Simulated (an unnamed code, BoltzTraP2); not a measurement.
# Carriers in BaC2, part 2 of 4

How do electrons and holes move in BaC2? Find the band edges, their curvature and the transport coefficients against doping.

unnamed code; DFT PBEsol, scalar-relativistic, plane waves, PAW.

So far, gap on the ground-state mesh (eV): step 2 (a first look on a coarse mesh) 1.36; step 3 (relaxation) 1.22; step 4 (tighter thresholds) 1.22. The relaxed cell has a = 5.083, c = 7.362 Å (conventional setting).

## 5. Band mesh and path

A mesh of 18×18×18 points at fixed density shows where the extrema lie and feeds the interpolation.

File input.yaml:

```yaml
crystal:
  lattice:
    - [2.5416956291, 1.4674486557, 2.4538814768]
    - [-2.5416956291, 1.4674486557, 2.4538814768]
    - [0.0, -2.9348973113, 2.4538814769]
  atoms:
    - { symbol: Ba, position: [1.0, 0.0, 0.0] }
    - { symbol: C, position: [0.5859284659, 0.5859284659, 0.5859284659] }
    - { symbol: C, position: [0.4140715341, 0.4140715341, 0.4140715341] }
kpoints:
  mp_grid: { grid: [9, 9, 9] }
  band_path:
    path:
      - [[0.0, 0.0, 0.0], [0.5, 0.5, 0.5], [0.59492172, 0.40507828, 0.5]]
      - [[0.5, -0.40507828, 0.40507828], [0.5, 0.0, 0.0], [0.0, 0.0, 0.0], [0.45253914, -0.45253914, 0.0]]
      - [[0.54746086, 0.0, 0.45253914], [0.5, 0.0, 0.5], [0.0, 0.0, 0.0]]
    npoints: 8
hamiltonian:
  xc: pbesol
scf:
  occupations: { method: gaussian, width: 0.01 }
  n_extra_bands: 9
output:
  eigenvalues: true
  boltztrap: { nscf_kmesh: [18, 18, 18] }
checkpoint:
  read: start.run
  write: ck
  compress: false
  write_wavefunctions: false
  write_every: 100000
```

Command:

```
$ dft run input.yaml --threads 2 --pin off --max-ram 5120MiB --backend cpu --events-out ev --progress --plain --runs-dir out
```

Numbers of over 12 decimals in the logs are rounded to 6 here.

Log:

```text
Warning: checkpoint.read: basis.xc_grid differs: saved 2, current 1 (points along each axis for each point of the dense box; where the key is left out runs that use forces, runs that use the stress, dielectric runs by a finite field, finite-displacement phonons, runs of phonons.displacement_patterns under a GGA or a meta-GGA, phonons by method: dfpt, dielectric runs by the response, runs on support functions, runs on [...]
[...]
Crystal: 3 atoms, lattice volume = 54.915 Å³
Basis set: ecut = 420 eV, 1083 PW (Γ)
Bands: 18, of which v1, the nominal top of the filled ones, is band 9 counted from 1 (8 counted from 0)
Symmetry: 12 space group operations
[...]
k-points: 85 of 729
[...]
SCF iter   7: F=-6355.441593 eV  HF=-6355.441593 eV  |F-HF|=3.64e-12  |Δ(HF+E_count)|=  3.64e-12  Δρ=1.49e-8  dr2=1.61e-13  ethr=1.00e-12  ⟨swp⟩=1.0  Hψ=3400  notcnv=0
SCF 1 converged in 7 iterations: F = -6355.441593 eV  dr2 = 1.61e-13
[...]
NSCF: frozen V_eff on 59 k-points
[...]
SCF converged after 7 iterations
Free energy (F): -6355.441593 eV
[...]
Internal energy: -6355.441593 eV  (E = F + TS)
E sigma→0 (E₀):  -6355.441593 eV
Fermi energy:    8.182412 eV
[...]
--- Band table (eV; the first three rows and the last of 85) ---
  k-point 0: bands = [... 5 lower, 5.1037, 5.4408, 6.7522, 6.7522, 8.7903, 8.7903, 12.8665, 12.8665, ... 5 higher]
  k-point 1: bands = [... 5 lower, 4.7380, 5.6037, 6.6723, 6.7231, 8.9045, 9.2572, 12.7691, 13.0168, ... 5 higher]
  k-point 2: bands = [... 5 lower, 4.1479, 5.7021, 6.4759, 6.7474, 9.2343, 10.3719, 12.4915, 13.3678, ... 5 higher]
  k-point 84: bands = [... 5 lower, 2.6300, 4.4204, 4.5037, 7.5744, 13.5442, 14.0523, 14.7141, 15.1061, ... 5 higher]
```

It took 11 s on 2 threads of Arm Neoverse V2, shared host; peak memory 0.48 GiB.

The electronic bands at the labelled points (eV, zero at the Fermi level of the run; v1 is the highest filled band, c1 the lowest empty one):

```
     point     v4     v3     v2     v1    c1    c2    c3    c4
         Γ  -3.08  -2.74  -1.43  -1.43  0.61  0.61  4.68  4.68
   halfway  -4.35  -2.78  -2.78  -1.69  3.48  3.48  4.26  4.26
         T  -5.66  -3.85  -3.85  -0.57  6.03  6.03  6.97  6.97
   halfway  -5.61  -3.80  -3.76  -0.58  5.68  5.90  6.71  6.93
        H2  -5.46  -3.66  -3.52  -0.61  5.01  5.55  6.17  6.75
jump to H0  -5.46  -3.66  -3.52  -0.61  5.01  5.55  6.17  6.75
   halfway  -4.45  -3.03  -2.07  -1.04  3.06  3.50  4.72  5.39
         L  -4.88  -2.54  -2.08  -1.31  2.36  3.00  5.03  5.17
   halfway  -4.18  -2.48  -1.76  -1.42  1.17  2.52  4.21  5.27
         Γ  -3.08  -2.74  -1.43  -1.43  0.61  0.61  4.68  4.68
   halfway  -3.76  -3.31  -1.79  -1.53  1.95  3.28  4.39  5.74
        S0  -4.01  -2.58  -2.27  -1.69  1.95  3.78  4.26  5.17
jump to S2  -4.01  -2.58  -2.27  -1.69  1.95  3.78  4.26  5.17
   halfway  -4.01  -2.52  -2.30  -1.68  1.87  3.69  4.26  5.15
         F  -4.01  -2.50  -2.30  -1.67  1.85  3.66  4.26  5.15
   halfway  -4.34  -2.15  -2.06  -1.57  2.41  2.96  3.25  4.77
         Γ  -3.08  -2.74  -1.43  -1.43  0.61  0.61  4.68  4.68
```

The electronic bands as a text plot (rows in eV, shown from -5.7 to 5.5 only; labels by their first letter):

```
    5.2 |    ++        + ++ +++++++++++     +++    ++++++++
    4.8 |+      +++     +  ++++   +    ++++++++  ++        ++++++
    4.3 | ++++++++       ++          ++        +++++++++      +
    3.9 |                  +       ++               +++++   ++
    3.4 |      +          +++     +++          +         +++
    2.9 |                   ++++++                         +
    2.5 |    ++                +++   +       ++ ++++     +++
    2.0 |                         ++  +        +    +++++   ++
    1.5 |  ++                       +       +++             +++
    1.1 | +                          +++    +                 +
    0.6 |+                             +++++                   ++
    0.1 |
   -0.3 |
   -0.8 |          *********
   -1.3 |*        *         *******************                **
   -1.7 | ********           ***    ****    ********************
   -2.2 | *  **            **   ****               ************
   -2.6 |*     *          *    *************       ******      **
   -3.1 |*      **       ******         ***********             *
   -3.6 | *       *** ****             *    ****               *
   -4.0 |  ****      **              **         *********   ***
   -4.5 |      ***         *****   **                    ***
   -5.0 |         *       *     ***
   -5.4 |          *******
         Γ           TH|H        L       Γ         S|SF         Γ
```

The path shows an indirect gap of 1.18 eV (valence top at T, conduction bottom at Γ). The least direct gap is 2.04 eV.

## 6. Effective masses

The curvature is taken from levels at small steps around each extremum, in 13 directions and at two step lengths.

input.yaml, the sections that differ from step 5:

```yaml
kpoints:
  mp_grid: { grid: [9, 9, 9] }
output:
  eigenvalues: true
  eigenstates:
    kpoints:
      - [0.0, 0.0, 0.0]
      - [0.003236187, -0.003236187, 0.0]
      - [0.001868414, 0.001868414, -0.003736827]
      - [0.003124379, 0.003124379, 0.003124379]
      - [0.003609498, -0.000967162, -0.002642336]
      - [0.000967162, -0.003609498, 0.002642336]
      - [0.0044976, -7.9061e-05, 0.00220927]
      - [7.9061e-05, -0.0044976, -0.00220927]
      [... 98 more points cut here ...]
# crystal, hamiltonian, scf, checkpoint: as in step 5
```

Log:

```text
[...]
Crystal: 3 atoms, lattice volume = 54.915 Å³
Basis set: ecut = 420 eV, 1083 PW (Γ)
Bands: 18, of which v1, the nominal top of the filled ones, is band 9 counted from 1 (8 counted from 0)
Symmetry: 12 space group operations
[...]
k-points: 85 of 729
[...]
SCF iter   7: F=-6355.441593 eV  HF=-6355.441593 eV  |F-HF|=3.64e-12  |Δ(HF+E_count)|=  3.64e-12  Δρ=1.49e-8  dr2=1.61e-13  ethr=1.00e-12  ⟨swp⟩=1.0  Hψ=3400  notcnv=0
SCF 1 converged in 7 iterations: F = -6355.441593 eV  dr2 = 1.61e-13
[...]
SCF converged after 7 iterations
Free energy (F): -6355.441593 eV
[...]
Internal energy: -6355.441593 eV  (E = F + TS)
E sigma→0 (E₀):  -6355.441593 eV
Fermi energy:    8.182412 eV
[...]
--- Band table (eV; the first three rows and the last of 85) ---
  k-point 0: bands = [... 5 lower, 5.1037, 5.4408, 6.7522, 6.7522, 8.7903, 8.7903, 12.8665, 12.8665, ... 5 higher]
  k-point 1: bands = [... 5 lower, 4.7380, 5.6037, 6.6723, 6.7231, 8.9045, 9.2572, 12.7691, 13.0168, ... 5 higher]
  k-point 2: bands = [... 5 lower, 4.1479, 5.7021, 6.4759, 6.7474, 9.2343, 10.3719, 12.4915, 13.3678, ... 5 higher]
  k-point 84: bands = [... 5 lower, 2.6300, 4.4204, 4.5037, 7.5744, 13.5442, 14.0523, 14.7141, 15.1061, ... 5 higher]
```

Elapsed: 4.1 s, on 2 threads; peak memory 0.35 GiB.

Numbers from this step:

* gap: 1.182 eV
* least direct gap at the extrema: 2.038 eV

Principal masses from central differences at 0.008 and 0.03 1/Å; none where several bands meet, where no mass tensor could be fitted or where the gap at the point is too small for a parabola. Band extrema:

```csv
band,point,k1,k2,k3,valleys in the zone,degeneracy,E - E_VBM (eV),direct gap there (eV),m1 (m_e),m2 (m_e),m3 (m_e),DOS mass of one valley (m_e),conductivity mass (m_e),non-parabolicity (1/eV)
conduction,Γ,0,0,0,1,2,1.182,2.038,-,-,-,-,-,-
valence,T,-0.5,-0.5,-0.5,1,1,0,6.6,0.479,5.36,5.37,2.4,1.22,-
```

Cartesian directions of the cell. Directional masses, by row:

| band | point | branch from the edge | offset from the edge (eV) | m along 100 (m_e) | m along 010 (m_e) | m along 001 (m_e) | m along 110 (m_e) | m along 101 (m_e) | m along 011 (m_e) | m along 111 (m_e) |
| --- | --- | --- | --- | --- | --- | --- | --- | --- | --- | --- |
| conduction | Γ | 1 | 0 | 0.705 | 0.705 | 0.365 | 0.705 | 0.702 | 0.514 | 0.973 |
| conduction | Γ | 2 | 0 | 0.318 | 0.318 | 0.365 | 0.318 | 0.278 | 0.325 | 0.26 |
| valence | T | 1 | 0 | 5.3 | 5.3 | 0.476 | 5.24 | 0.881 | 0.888 | 1.23 |

Band alignment, in eV, zero at the valence-band maximum:

```csv
,energy (eV)
conduction Γ,1.18
conduction Γ,1.18
valence T,0.00
```

The refined gap is 1.182 eV, 34 meV under the value on the ground-state mesh, which misses an extremum. Spin–orbit coupling is left out, and with these heavy atoms it can move the edges and change the masses.

[end of part 2 of 4]

[Launcher and loader lines and one remark on files are left out of these logs.]

[Logs are printed without paths, hosts, clocks, repeated set-up lines and the standing remarks that a program may print on its own settings, such as how far it seeks lower states.]

[Hosts, paths, dates, database ids (printed as entryN), source tags and the programs' standing remarks are cut or masked in the printed files.]
